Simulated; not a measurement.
# CrAgSe2: which magnetic order is lowest

Aim: find out whether CrAgSe2 carries moments, and which collinear order costs least.

Program: an electronic-structure code. Level of theory: PBE with U = 3.5 eV on Cr d; plane-wave spin-polarised DFT, collinear, PAW, self-consistent single point; PAW set soft_1. Results are calculated unless marked as measured.

**Measured values to reproduce.**

For AgCrSe2, hexagonal delafossite-type, polar R3m (polycrystalline powder, 1.5 K), “The planar triangular S=3/2 magnet AgCrSe2: magnetic frustration, short range correlations, and field tuned anisotropic cycloidal magnetic order” (2021, arxiv:2109.02582) gives, by neutron powder diffraction, Rietveld refinement: moment (ordered Cr moment) 2.53 ± 0.05 μB [ordered moment reduced below the saturation value, possibly by structural disorder or …].

This is a report of a sequence of runs, with most program output left out.

**1. The structure**

It takes space group R3m (No. 160, trigonal). The conventional cell has a = 3.682 Å, b = 3.682 Å, c = 21.230 Å, α = 90.00°, β = 90.00°, γ = 120.00°. Nearest to Cr lie 6 Se at 2.46 to 2.59 Å. Nearest to Ag lie 4 Se at 2.46 to 2.85 Å. Nearest to Se lie 1 Ag at 2.46 Å and 3 Cr at 2.59 Å. Nearest to Se lie 3 Cr at 2.46 Å and 3 Ag at 2.85 Å. Farther neighbours and most contacts between anions are not listed.

**2. Start 1: ferro +**

The first start has every moment pointing the same way.

File input.yaml:

```yaml
crystal:
  lattice:
    - [1.841, 1.0629018456, 7.0766666667]
    - [-1.841, 1.0629018456, 7.0766666667]
    - [0.0, -2.1258036912, 7.0766666667]
  atoms:
    - { symbol: Cr, position: [0.0, 0.0, 0.0], spin: 3.0 }
    - { symbol: Ag, position: [0.148, 0.148, 0.148] }
    - { symbol: Se, position: [0.264, 0.264, 0.264] }
    - { symbol: Se, position: [0.725, 0.725, 0.725] }
magnetization:
  spin_polarized: true
kpoints:
  mp_grid: { grid: [8, 8, 8] }
hamiltonian:
  xc: pbe
  hubbard:
    sites: [{ species: Cr, l: d, u_eff: 3.5 }]
    projectors: ortho-atomic
  pseudopotentials: { kind: paw, paw: { folder: soft_1 } }
scf:
  occupations: { method: fermi_dirac, width: 0.05 }
checkpoint:
  write: ground.run
  compress: false
  write_wavefunctions: false
  write_every: 100000
```

Launch:

```
$ dft run input.yaml --threads 4 --pin off --max-ram 8192MiB --backend cpu --events-out ev --progress --plain --runs-dir out
```

The job ended after 6.7 s (4 threads of AMD EPYC 9R45, shared host; peak memory 0.7 GiB).

Site moment by atom:

```tsv
atom	site moment (μB)
Cr1	3.09
Ag2	-0.03
Se3	-0.20
Se4	-0.13
```

The run ends ferromagnetic, with moments up to 3.09 μB.

**3. Start 2: antiferro q=(0,0,1/2) +−**

Wavevectors q are in fractions of the reciprocal vectors of the first cell as typed.

Now an order with opposed moments, at the same cutoff and smearing.

To compare like with like, the orbital state of the lowest run so far is carried over.

This order needs a doubled cell of 8 atoms.

File input.yaml:

```yaml
crystal:
  lattice:
    - [1.841, 1.0629018456, 7.0766666667]
    - [-1.841, 1.0629018456, 7.0766666667]
    - [0.0, -4.2516073824, 14.1533333334]
  atoms:
    - { symbol: Cr, position: [0.0, 0.0, 0.0], spin: 3.0 }
    - { symbol: Cr, position: [0.0, 0.0, 0.5], spin: -3.0 }
    - { symbol: Ag, position: [0.148, 0.148, 0.074] }
    - { symbol: Ag, position: [0.148, 0.148, 0.574] }
    - { symbol: Se, position: [0.264, 0.264, 0.132] }
    - { symbol: Se, position: [0.264, 0.264, 0.632] }
    - { symbol: Se, position: [0.725, 0.725, 0.3625] }
    - { symbol: Se, position: [0.725, 0.725, 0.8625] }
magnetization:
  spin_polarized: true
kpoints:
  mp_grid: { grid: [8, 8, 4] }
hamiltonian:
  xc: pbe
  hubbard:
    occupation_matrices:
      a0_more:
        matrix:
          - [0.9852, 0.0, 0.0, 0.0, 0.0]
          - [0.0, 0.7143, 0.0, 0.0, 0.1828]
          - [0.0, 0.0, 0.7143, 0.1828, 0.0]
          - [0.0, 0.0, 0.1828, 0.8644, 0.0]
          - [0.0, 0.1828, 0.0, 0.0, 0.8644]
      a0_less:
        matrix:
          - [0.0606, 0.0, 0.0, 0.0, 0.0]
          - [0.0, 0.182, 0.0, 0.0, -0.0869]
          - [0.0, 0.0, 0.182, -0.0869, 0.0]
          - [0.0, 0.0, -0.0869, 0.1198, 0.0]
          - [0.0, -0.0869, 0.0, 0.0, 0.1198]
    sites:
      - { site: 0, l: d, u_eff: 3.5, starting_ns: [{ spin: up, occupation_matrix: a0_more }, { spin: down, occupation_matrix: a0_less }] }
      - { site: 1, l: d, u_eff: 3.5, starting_ns: [{ spin: up, occupation_matrix: a0_less }, { spin: down, occupation_matrix: a0_more }] }
    projectors: ortho-atomic
  pseudopotentials: { kind: paw, paw: { folder: soft_1 } }
scf:
  occupations: { method: fermi_dirac, width: 0.05 }
  lower_state_search: "off"
checkpoint:
  write: ground.run
  compress: false
  write_wavefunctions: false
  write_every: 100000
```

Elapsed: 13 s, on 4 threads; peak memory 1.8 GiB; 47 s of CPU time.

Site moment by atom:

```tsv
atom	site moment (μB)
Cr1	3.03
Cr2	-3.03
Ag3	0.00
Ag4	0.00
Se5	-0.06
Se6	0.06
Se7	0.04
Se8	-0.04
```

The run ends antiferromagnetic, with moments up to 3.03 μB, 14.2 meV an atom above the first run in free energy.

**4. The states side by side**

Lowest of the starts tried; no proof of the ground state. Ranking, by row:

```tsv
typed order	final state	order kept	energy over the lowest (meV an atom)	energy (meV a magnetic atom)	largest moment (μB)	net moment (μB a cell)	atoms
ferro +	ferromagnetic	yes	0	0	3.093	3.002	4
antiferro q=(0,0,1/2) +-	antiferromagnetic	yes	14.15	56.61	3.026	0	8
```

**5. Results**

| Quantity | Value |
| --- | --- |
| lowest state found | ferromagnetic (typed ferro +) |
| largest site moment in that state | 3.09 μB |
| net moment a cell in that state | 3 μB |
| next state | antiferromagnetic, 56.6 meV a magnetic atom higher |

**Reading.** Of the runs that finished, the ferromagnetic state from the start «ferro +» lies lowest, with moments up to 3.09 μB, 57 meV a magnetic atom below the next, an antiferromagnetic state. The moments on Cr change by no more than 3 % between the orders, so they keep their size.

What this leaves open: Only free energies at a smearing of 0.05 eV are compared; with states at the Fermi level the differences shift at zero width. Only the starts of this study were tried; further patterns, canted and longer-period orders are not in the ranking. Computed site moments are spin alone, inside a sphere; measured ones hold the orbital part as well. The cell is a database entry; whether it is the phase that this substance takes at low temperature was not checked, so the results belong to this structure alone. This state has no gap, for one spin at least. Whether the real crystal is a metal was not checked: correlation or a distortion that this level or cell lacks can open a gap in such compounds, and a U can create order in a metal.

Calculation against experiment:

```
        quantity  measured  PBE with U = 3.5 eV on Cr d
moment (Cr) (μB)      2.53               3.09 (+22.2 %)
```

Measured values from arxiv:2109.02582 (2021).

How well it matches: The moment is off by +22.2 %. No cell relaxation is part of this session.

[Logs and program files are shortened in this print: banners, set-up blocks, solver, clock and traceback lines can be left out without a mark of their own.]

[Logs are printed without paths, hosts, clocks, repeated set-up lines and the standing remarks that a program may print on its own settings, such as how far it seeks lower states.]

[Hosts, paths, dates, database ids (printed as entryN), source tags and the programs' standing remarks are cut or masked in the printed files.]

[Where a cell is said to come from a database of computed structures, the database is the Materials Project.]
